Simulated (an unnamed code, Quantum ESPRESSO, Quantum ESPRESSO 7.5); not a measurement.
**Tuning the work function of Rh(111)**

Wanted: work-function changes of Rh(111) along a row of adsorbates.

Main program and level: Quantum ESPRESSO 7.5; plane-wave DFT, LDA, GBRV ultrasoft pseudopotentials (geometry by the unnamed code with PAW datasets; geometry under PBE).

**Measured values to reproduce.**

For Rh (clean (111) face), “Anisotropic work function of elemental crystals” (2019, arxiv:1902.07811) quotes earlier work: work function (clean (111) face) 5.46 eV.

Most raw output is cut from this account.

## (1) Starting point

The cell holds 5 atoms: 5 Rh. Cell: a = 2.687 Å, b = 2.687 Å, c = 24.776 Å, α = 90.0°, β = 90.0°, γ = 60.0°. It derives from Rh. Vacuum lies along c.

As a file:

```cif
data_structure
_symmetry_space_group_name_H-M 'P 1'
_symmetry_Int_Tables_number 1
_cell_length_a 2.6870
_cell_length_b 2.6870
_cell_length_c 24.7757
_cell_angle_alpha 90.000
_cell_angle_beta 90.000
_cell_angle_gamma 60.000
_cell_volume 154.92
loop_
_atom_site_label
_atom_site_type_symbol
_atom_site_fract_x
_atom_site_fract_y
_atom_site_fract_z
_atom_site_occupancy
Rh1 Rh 0.66667 0.66667 0.32290 1
Rh2 Rh 0.00000 0.00000 0.41145 1
Rh3 Rh 0.33333 0.33333 0.50000 1
Rh4 Rh 0.66667 0.66667 0.58855 1
Rh5 Rh 0.00000 0.00000 0.67710 1
```

This is the clean slab. Each overlayer is one atom a surface cell, set on the fcc site and held there by symmetry.

## (2) Geometry from the unnamed code, clean face

A relaxation in the unnamed code fixes the structure of this slab for the runs on it.

input.yaml reads:

```yaml
crystal:
  lattice:
    - [2.6870057685, 0.0, 0.0]
    - [1.3435028843, 2.3270152556, 0.0]
    - [0.0, 0.0, 24.7757240917]
  atoms:
    - { symbol: Rh, position: [0.6666666667, 0.6666666667, 0.3228967182] }
    - { symbol: Rh, position: [0.0, 0.0, 0.4114483591] }
    - { symbol: Rh, position: [0.3333333333, 0.3333333333, 0.5] }
    - { symbol: Rh, position: [0.6666666667, 0.6666666667, 0.5885516409] }
    - { symbol: Rh, position: [0.0, 0.0, 0.6771032818] }
kpoints:
  mp_grid: { grid: [12, 12, 1] }
hamiltonian:
  xc: pbe
scf:
  occupations: { method: fermi_dirac, width: 0.1 }
  convergence: { dr2_threshold: 1.0e-08 }
efield:
  axis: 3
  dipole_correction: true
  ramp_position: 0.97
  ramp_width: 0.04
relax:
  f_tol: 0.01
  constraints: [{ sites: [0, 1, 2] }]
output:
  write_potential: true
  write_density: true
  volumetric_format: npy
```

Launch:

```sh
> dft run input.yaml --threads 4 --pin off --max-ram 8192MiB --backend cpu --events-out ev --progress --plain --runs-dir out
```

It took 8.4 s on 4 threads of Intel Xeon 6975P-C (Granite Rapids), shared host; peak memory 0.68 GiB; 30 s of CPU time.

The steps of the relaxation:

| step | energy less that of the first step (eV) | largest force component (eV/Å) |
| --- | --- | --- |
| 1 | 0.0000 | 0.2238 |
| 2 | -0.0022 | 0.0571 |
| 3 | -0.0025 | 0.0011 |

Forces are held to the 6 operations that the run works with; a distortion that breaks them can't arise in this run.

The atoms that moved most (Å):

| atom | dx | dy | dz | length |
| --- | --- | --- | --- | --- |
| Rh4 | 0.000 | 0.000 | 0.026 | 0.026 |
| Rh5 | 0.000 | 0.000 | 0.016 | 0.016 |

Final coordinates:

```cif
data_structure
_symmetry_space_group_name_H-M 'P 1'
_symmetry_Int_Tables_number 1
_cell_length_a 2.6870
_cell_length_b 2.6870
_cell_length_c 24.7757
_cell_angle_alpha 90.000
_cell_angle_beta 90.000
_cell_angle_gamma 60.000
_cell_volume 154.92
loop_
_atom_site_label
_atom_site_type_symbol
_atom_site_fract_x
_atom_site_fract_y
_atom_site_fract_z
_atom_site_occupancy
Rh1 Rh 0.66667 0.66667 0.32290 1
Rh2 Rh 0.00000 0.00000 0.41145 1
Rh3 Rh 0.33333 0.33333 0.50000 1
Rh4 Rh 0.66667 0.66667 0.58959 1
Rh5 Rh 0.00000 0.00000 0.67776 1
```

 Held were the atoms numbered 1, 2 and 3; the forces quoted are those on the free ones.

Numbers from this step:

| Quantity | Value |
| --- | --- |
| free energy | -32012.9630 eV |
| energy at zero smearing | -32012.8355 eV |
| smearing term TS | 0.2549 eV |
| Fermi energy | 7.071 eV |
| symmetry operations | 6 |
| work function of the upper face | 5.164 eV |
| work function of the lower face | 5.157 eV |
| dipole along the normal | -2.30e-4 e·Å |

## (3) Self-consistent run, clean face

The effective screening medium with bc1 puts vacuum on both sides and removes the images along the normal. The slab must sit about z = 0, symmetry is kept, and the .esm1 file holds the planar potential.

Level of this step: plane-wave DFT, LDA, GBRV ultrasoft pseudopotentials (Quantum ESPRESSO 7.5).

clean.esm.in reads:

```
&control
  prefix = 'clean.esm'
  outdir = './out'
  pseudo_dir = './pseudo'
  calculation = 'scf'
  tprnfor = .true.
/
&system
  ibrav = 0
  nat = 5
  ntyp = 1
  ecutwfc = 40
  ecutrho = 200
  occupations = 'smearing'
  smearing = 'mv'
  degauss = 0.02
  assume_isolated = 'esm'
  esm_bc = 'bc1'
/
&electrons
  conv_thr = 1e-07
  mixing_beta = 0.4
  electron_maxstep = 120
  mixing_mode = 'local-TF'
/
ATOMIC_SPECIES
  Rh  102.9055  rh_lda_v1.4.uspp.F.UPF
CELL_PARAMETERS angstrom
  2.68700576847903 -0.00000000002887 0.00000000000000
  1.34350288426451 2.32701525560373 0.00000000000000
  0.00000000000000 0.00000000000000 24.77572409170000
ATOMIC_POSITIONS crystal
  Rh  0.666666666667 0.666666666667 -0.177433896220
  Rh  0.000000000000 0.000000000000 -0.088882255320
  Rh  0.333333333333 0.333333333333 -0.000330614420
  Rh  0.666666666667 0.666666666667 0.089259233534
  Rh  0.000000000000 -0.000000000000 0.177433896220
K_POINTS automatic
  12 12 1 0 0 0
```

Launch:

```sh
> OMP_NUM_THREADS=1 mpirun -n 4 pw.x -nk 4 -in clean.esm.in > clean.esm.out
```

This step gave:

* free energy: -11654.0786 eV
* Fermi energy: -5.573 eV
* vacuum line at the lower end of the cell, over the Fermi level: 5.574 eV
* vacuum line at the upper end of the cell, over the Fermi level: 5.572 eV

The potential energy, planar mean oscillates, so the rows of the table below give means over windows of 2.18 Å about each position, cut where the curve ends. Its maxima inside the range that stand out by 2 % of the span (Å: eV): -3.3: -0.233, -1.1: -0.504, 1.1: -0.277, 3.3: -0.321. Its minima: -4.4: -18.7, -2.2: -19.0, 0.0: -18.9, 2.2: -18.9, 4.4: -18.7.

Electrostatic potential energy of an electron; zero at the Fermi level. Table of potential energy, planar mean by z; means over each step:

| z (Å) | potential energy, planar mean (eV) |
| --- | --- |
| -11.30 | 5.57 |
| -9.12 | 5.57 |
| -6.94 | 5.35 |
| -4.76 | -8.39 |
| -2.58 | -9.66 |
| -0.40 | -9.71 |
| 1.78 | -9.61 |
| 3.96 | -9.50 |
| 6.14 | 3.54 |
| 8.32 | 5.57 |
| 10.50 | 5.57 |

The vacuum levels are read from the outermost 0.7 Å of the cell on either side.

The run needed 31 iterations to bring the estimated error under 1e-07 Ry; the largest force on any atom, held or free, is 0.71 eV/Å.

Inside the slab this potential holds the local part of the pseudopotentials, which can be repulsive at the nuclei; only its value in the vacuum has a meaning of its own.

## (4) Projections on atomic orbitals, clean face

Projections on atomic orbitals tell which layers and orbitals hold the states near the zero of energy.

clean.pdos.in reads:

```
&projwfc
  prefix = 'clean.esm'
  outdir = './out'
  filpdos = 'clean.pdos'
  Emin = -13.573
  Emax = -1.573
  DeltaE = 0.1
  ngauss = 0
  degauss = 0.01
/
```

Launch:

```sh
> OMP_NUM_THREADS=1 mpirun -n 4 projwfc.x -in clean.pdos.in > clean.pdos.out
```

Read from the output:

| Property | Result |
| --- | --- |
| spilling of the projection | 8.00e-4 |

Projected DOS an atom over height of the atomic layer and energy from the Fermi level. Columns are the atomic layers from the bottom up.

Ten even steps from '_' (0.00 states/eV) to '@' (2.44 states/eV), each cell a mean:
```
::......::
++######++
##**++**##
##++++++##
**++--++##
%%==##==%%
**==++==++
%%++==++%%
@@**##**@@
##%%%%%%##
==******==
++++**++++
==========
==**==**==
**%%++%%**
::##%%##--
..++**==..
__......__
__________
__________
__________
__________
```
Columns: height of the atomic layer (Å) from -4.40 to 4.40; rows upwards: energy from the Fermi level (eV) from -8.00 to 1.20.

The atomic orbitals miss 0.1 % of the occupied states; for empty states the projections can miss much more.

## (5) Geometry from the unnamed code, Cu overlayer

Level of this step: plane-wave DFT, PBE, unnamed-code PAW (unnamed code).

System of this step: Rh(111), 5 layers, one monolayer of Cu on fcc sites. The cell holds 6 atoms: 5 Rh and 1 Cu. Cell: a = 2.687 Å, b = 2.687 Å, c = 27.776 Å, α = 90.0°, β = 90.0°, γ = 60.0°. It derives from Rh. Vacuum lies along c.

input.yaml, the sections that differ from step 2:

```yaml
crystal:
  lattice:
    - [2.6870057685, 0.0, 0.0]
    - [1.3435028843, 2.3270152556, 0.0]
    - [0.0, 0.0, 27.7757240917]
  atoms:
    - { symbol: Rh, position: [0.6666666667, 0.6666666667, 0.2988220927] }
    - { symbol: Rh, position: [0.0, 0.0, 0.3778094493] }
    - { symbol: Rh, position: [0.3333333333, 0.3333333333, 0.4567968059] }
    - { symbol: Rh, position: [0.6666666667, 0.6666666667, 0.5357841624] }
    - { symbol: Rh, position: [0.0, 0.0, 0.614771519] }
    - { symbol: Cu, position: [0.3333333333, 0.3333333333, 0.696084416] }
# kpoints, hamiltonian, scf, efield, relax, output: as in step 2
```

Launch:

```sh
> dft run input.yaml --threads 4 --pin off --max-ram 8192MiB --backend cpu --events-out ev --progress --plain --runs-dir out
```

The job ended after 11 s (4 threads; peak memory 0.79 GiB; 41 s of CPU time).

Relaxation path:

| step | energy less that of the first step (eV) | largest force component (eV/Å) |
| --- | --- | --- |
| 1 | 0.0000 | 0.5630 |
| 2 | -0.0418 | 0.1121 |
| 3 | -0.0428 | 0.0096 |

The atoms that moved most (Å):

| atom | dx | dy | dz | length |
| --- | --- | --- | --- | --- |
| Cu6 | 0.000 | 0.000 | -0.092 | 0.092 |
| Rh5 | 0.000 | 0.000 | 0.043 | 0.043 |
| Rh4 | 0.000 | 0.000 | 0.033 | 0.033 |

The relaxation lowers the energy by 7 meV an atom. Held were the atoms numbered 1, 2 and 3; the forces quoted are those on the free ones.

Read from the output:

| Property | Result |
| --- | --- |
| free energy | -38638.2796 eV |
| energy at zero smearing | -38638.1435 eV |
| smearing term TS | 0.2723 eV |
| Fermi energy | 7.365 eV |
| work function of the upper face | 4.691 eV |
| work function of the lower face | 5.144 eV |
| dipole along the normal | 0.01565 e·Å |

## (6) Self-consistent run, Cu overlayer

Level of this step: plane-wave DFT, LDA, GBRV ultrasoft pseudopotentials (Quantum ESPRESSO 7.5).

Cu.esm.in reads:

```
&control
  prefix = 'Cu.esm'
  outdir = './out'
  pseudo_dir = './pseudo'
  calculation = 'scf'
  tprnfor = .true.
/
&system
  ibrav = 0
  nat = 6
  ntyp = 2
  ecutwfc = 40
  ecutrho = 200
  occupations = 'smearing'
  smearing = 'mv'
  degauss = 0.02
  assume_isolated = 'esm'
  esm_bc = 'bc1'
/
&electrons
  conv_thr = 1e-07
  mixing_beta = 0.4
  electron_maxstep = 120
  mixing_mode = 'local-TF'
/
ATOMIC_SPECIES
  Rh  102.9055  rh_lda_v1.4.uspp.F.UPF
  Cu  63.5460  cu_lda_v1.2.uspp.F.UPF
CELL_PARAMETERS angstrom
  2.68700576847903 -0.00000000002887 0.00000000000000
  1.34350288426451 2.32701525560373 0.00000000000000
  0.00000000000000 0.00000000000000 27.77572409170000
ATOMIC_POSITIONS crystal
  Rh  0.666666666667 0.666666666667 -0.196969127316
  Rh  0.000000000000 0.000000000000 -0.117981770716
  Rh  0.333333333333 0.333333333333 -0.038994414116
  Rh  0.666666666667 0.666666666667 0.041195750103
  Rh  0.000000000000 0.000000000000 0.120524704195
  Cu  0.333333333333 0.333333333333 0.196969127316
K_POINTS automatic
  12 12 1 0 0 0
```

Launch:

```sh
> OMP_NUM_THREADS=1 mpirun -n 4 pw.x -nk 4 -in Cu.esm.in > Cu.esm.out
```

Residual by cycle:

cycle, log10 residual and a bar from the least value:
```
        1        3.7 
        2        4.6 ############################
        3        4.3 #####################
        4        4.2 ##################
        5        4.6 ##############################
        6        4.6 ##############################
        8        4.6 ##############################
        9        4.6 ##############################
       10        4.6 #############################
       11        4.5 ############################
       12        4.6 #############################
       13        4.6 #############################
```

The run ended with an error.

After 13 cycles the residual stands at 36802.

The message is a late symptom: the SCF loop had diverged, with an estimated accuracy of 3.68e+04 Ry in its last cycle.

## (7) Relaxation with the unnamed code, Ag overlayer

Level of this step: plane-wave DFT, PBE, unnamed-code PAW (unnamed code).

System of this step: Rh(111), 5 layers, one monolayer of Ag on fcc sites. The cell holds 6 atoms: 5 Rh and 1 Ag. Cell: a = 2.687 Å, b = 2.687 Å, c = 27.776 Å, α = 90.0°, β = 90.0°, γ = 60.0°. It derives from Rh. Vacuum lies along c.

input.yaml, as its differences from the input of step 5:

```diff
@@ -11,3 +11,3 @@
     - { symbol: Rh, position: [0.0, 0.0, 0.614771519] }
-    - { symbol: Cu, position: [0.3333333333, 0.3333333333, 0.696084416] }
+    - { symbol: Ag, position: [0.3333333333, 0.3333333333, 0.7017031001] }
 kpoints:
```

Launch:

```sh
> dft run input.yaml --threads 4 --pin off --max-ram 8192MiB --backend cpu --events-out ev --progress --plain --runs-dir out
```

Elapsed: 12 s, on 4 threads; peak memory 0.78 GiB.

The steps of the relaxation:

| step | energy less that of the first step (eV) | largest force component (eV/Å) |
| --- | --- | --- |
| 1 | 0.0000 | 0.2249 |
| 2 | -0.0049 | 0.1007 |
| 3 | -0.0071 | 0.0141 |
| 4 | -0.0071 | 0.0008 |

The atoms that moved most (Å):

| atom | dx | dy | dz | length |
| --- | --- | --- | --- | --- |
| Ag6 | 0.000 | 0.000 | 0.072 | 0.072 |
| Rh4 | 0.000 | 0.000 | 0.034 | 0.034 |
| Rh5 | 0.000 | 0.000 | 0.032 | 0.032 |

Final coordinates:

```cif
data_structure
_symmetry_space_group_name_H-M 'P 1'
_symmetry_Int_Tables_number 1
_cell_length_a 2.6870
_cell_length_b 2.6870
_cell_length_c 27.7757
_cell_angle_alpha 90.000
_cell_angle_beta 90.000
_cell_angle_gamma 60.000
_cell_volume 173.67
loop_
_atom_site_label
_atom_site_type_symbol
_atom_site_fract_x
_atom_site_fract_y
_atom_site_fract_z
_atom_site_occupancy
Rh1 Rh 0.66667 0.66667 0.29882 1
Rh2 Rh 0.00000 0.00000 0.37781 1
Rh3 Rh 0.33333 0.33333 0.45680 1
Rh4 Rh 0.66667 0.66667 0.53702 1
Rh5 Rh 0.00000 0.00000 0.61592 1
Ag6 Ag 0.33333 0.33333 0.70431 1
```

The relaxation lowers the energy by 1 meV an atom. Held were the atoms numbered 1, 2 and 3; the forces quoted are those on the free ones.

Numbers from this step:

```
free energy                     : -39603.6382 eV
energy at zero smearing         : -39603.5033 eV
smearing term TS                : 0.2697 eV
Fermi energy                    : 8.039 eV
work function of the upper face : 4.726 eV
work function of the lower face : 5.161 eV
dipole along the normal         : 0.01502 e·Å
```

## (8) Self-consistent run, Ag overlayer

Level of this step: plane-wave DFT, LDA, GBRV ultrasoft pseudopotentials (Quantum ESPRESSO 7.5).

Ag.esm.in reads:

```
&control
  prefix = 'Ag.esm'
  outdir = './out'
  pseudo_dir = './pseudo'
  calculation = 'scf'
  tprnfor = .true.
/
&system
  ibrav = 0
  nat = 6
  ntyp = 2
  ecutwfc = 40
  ecutrho = 200
  occupations = 'smearing'
  smearing = 'mv'
  degauss = 0.02
  assume_isolated = 'esm'
  esm_bc = 'bc1'
/
&electrons
  conv_thr = 1e-07
  mixing_beta = 0.4
  electron_maxstep = 120
  mixing_mode = 'local-TF'
/
ATOMIC_SPECIES
  Rh  102.9055  rh_lda_v1.4.uspp.F.UPF
  Ag  107.8682  ag_lda_v1.4.uspp.F.UPF
CELL_PARAMETERS angstrom
  2.68700576847903 -0.00000000002887 0.00000000000000
  1.34350288426451 2.32701525560373 0.00000000000000
  0.00000000000000 0.00000000000000 27.77572409170000
ATOMIC_POSITIONS crystal
  Rh  0.666666666667 0.666666666667 -0.202744540141
  Rh  0.000000000000 0.000000000000 -0.123757183541
  Rh  0.333333333333 0.333333333333 -0.044769826941
  Rh  0.666666666667 0.666666666667 0.035457838207
  Rh  -0.000000000000 -0.000000000000 0.114351590512
  Ag  0.333333333333 0.333333333333 0.202744540141
K_POINTS automatic
  12 12 1 0 0 0
```

Launch:

```sh
> OMP_NUM_THREADS=1 mpirun -n 4 pw.x -nk 4 -in Ag.esm.in > Ag.esm.out
```

Read from the output:

```
free energy                                                    : -15677.6373 eV
Fermi energy                                                   : -5.348 eV
vacuum line at the lower end of the cell, over the Fermi level : 5.542 eV
vacuum line at the upper end of the cell, over the Fermi level : 5.154 eV
```

The potential energy, planar mean oscillates, so the rows of the table below give means over windows of 2.2 Å about each position, cut where the curve ends. Its maxima inside the range that stand out by 2 % of the span (Å: eV): -4.5: -0.291, -2.3: -0.490, -0.1: -0.149, 2.1: -0.318, 4.4: 1.54. Its minima: -5.7: -18.7, -3.5: -19.0, -1.3: -18.9, 1.0: -18.9, 3.1: -18.7, 5.7: -26.3.

Electrostatic potential energy of an electron; zero at the Fermi level. Potential energy, planar mean against z; means over each step:

| z (Å) | potential energy, planar mean (eV) |
| --- | --- |
| -12.79 | 5.54 |
| -10.59 | 5.54 |
| -8.39 | 5.41 |
| -6.19 | -7.32 |
| -3.99 | -9.66 |
| -1.79 | -9.71 |
| 0.41 | -9.50 |
| 2.61 | -9.55 |
| 4.81 | -9.21 |
| 7.01 | 0.310 |
| 9.21 | 5.14 |
| 11.41 | 5.15 |
| 13.61 | 5.15 |

The covered face stands at 5.15 eV against 5.57 eV when clean.

Inside the slab this potential holds the local part of the pseudopotentials, which can be repulsive at the nuclei; only its value in the vacuum has a meaning of its own.

## (9) Projections on atomic orbitals, Ag overlayer

Ag.pdos.in reads:

```
&projwfc
  prefix = 'Ag.esm'
  outdir = './out'
  filpdos = 'Ag.pdos'
  Emin = -13.348
  Emax = -1.348
  DeltaE = 0.1
  ngauss = 0
  degauss = 0.01
/
```

Launch:

```sh
> OMP_NUM_THREADS=1 mpirun -n 4 projwfc.x -in Ag.pdos.in > Ag.pdos.out
```

This step gave:

| Quantity | Value |
| --- | --- |
| spilling of the projection | 7.00e-4 |

Projected DOS an atom over height of the atomic layer and energy from the Fermi level. Columns are the atomic layers from the bottom up.

Ten even steps from '_' (0.01 states/eV) to '@' (3.49 states/eV), each cell a mean:
```
........::__
==++++++--__
++==--==++..
++------==__
++==::==++..
++--++--==__
==::----==..
++----==++..
**==++==++--
++**++**==--
--======--@@
----------@@
--------==@@
--==--==--**
==++==++==**
::++++++--##
..--==--::++
____..____==
__________..
____________
____________
____________
```
Columns: height of the atomic layer (Å) from -5.63 to 5.63 (not evenly spaced); rows upwards: energy from the Fermi level (eV) from -8.00 to 1.10.

The atomic orbitals miss 0.1 % of the occupied states; for empty states the projections can miss much more.

## (10) Geometry from the unnamed code, Au overlayer

Level of this step: plane-wave DFT, PBE, unnamed-code PAW (unnamed code).

System of this step: Rh(111), 5 layers, one monolayer of Au on fcc sites. The cell holds 6 atoms: 5 Rh and 1 Au. Cell: a = 2.687 Å, b = 2.687 Å, c = 27.776 Å, α = 90.0°, β = 90.0°, γ = 60.0°. It derives from Rh. Vacuum lies along c.

input.yaml, as its differences from the input of step 7:

```diff
@@ -11,3 +11,3 @@
     - { symbol: Rh, position: [0.0, 0.0, 0.614771519] }
-    - { symbol: Ag, position: [0.3333333333, 0.3333333333, 0.7017031001] }
+    - { symbol: Au, position: [0.3333333333, 0.3333333333, 0.6978256359] }
 kpoints:
```

Launch:

```sh
> dft run input.yaml --threads 4 --pin off --max-ram 8192MiB --backend cpu --events-out ev --progress --plain --runs-dir out
```

It took 13 s on 4 threads; peak memory 0.78 GiB.

The steps of the relaxation:

| step | energy less that of the first step (eV) | largest force component (eV/Å) |
| --- | --- | --- |
| 1 | 0.0000 | 0.9503 |
| 2 | -0.0762 | 0.3268 |
| 3 | -0.0835 | 0.0733 |
| 4 | -0.0842 | 0.0014 |

Forces are held to the 6 operations that the run works with; a distortion that breaks them can't arise in this run.

The atoms that moved most (Å):

| atom | dx | dy | dz | length |
| --- | --- | --- | --- | --- |
| Au6 | 0.000 | 0.000 | 0.219 | 0.219 |
| Rh4 | 0.000 | 0.000 | 0.032 | 0.032 |
| Rh5 | 0.000 | 0.000 | 0.024 | 0.024 |

Final coordinates:

```xyz
6
Lattice="2.6870 0.0000 0.0000 1.3435 2.3270 0.0000 0.0000 0.0000 27.7757" Properties=species:S:1:pos:R:3
Rh    2.6870    1.5513    8.3000
Rh    0.0000    0.0000   10.4939
Rh    1.3435    0.7757   12.6879
Rh    2.6870    1.5513   14.9141
Rh    0.0000    0.0000   17.1000
Au    1.3435    0.7757   19.6013
```

The relaxation lowers the energy by 14 meV an atom. Held were the atoms numbered 1, 2 and 3; the forces quoted are those on the free ones.

Read from the output:

* free energy: -45162.5135 eV
* energy at zero smearing: -45162.3748 eV
* smearing term TS: 0.2773 eV
* Fermi energy: 8.242 eV
* work function of the upper face: 5.200 eV
* work function of the lower face: 5.165 eV
* dipole along the normal: -0.001226 e·Å

(Continued in part 2 of 2.)

[Logs are printed without paths, hosts, clocks, repeated set-up lines and the standing remarks that a program may print on its own settings, such as how far it seeks lower states.]

[Hosts, paths, dates, database ids (printed as entryN), source tags and the programs' standing remarks are cut or masked in the printed files.]

[Maps of the electrostatic potential energy from the unnamed code leave out the sawtooth potential of an applied field or a dipole correction, so their vacuum need not be flat; planar profiles and work functions include it.]
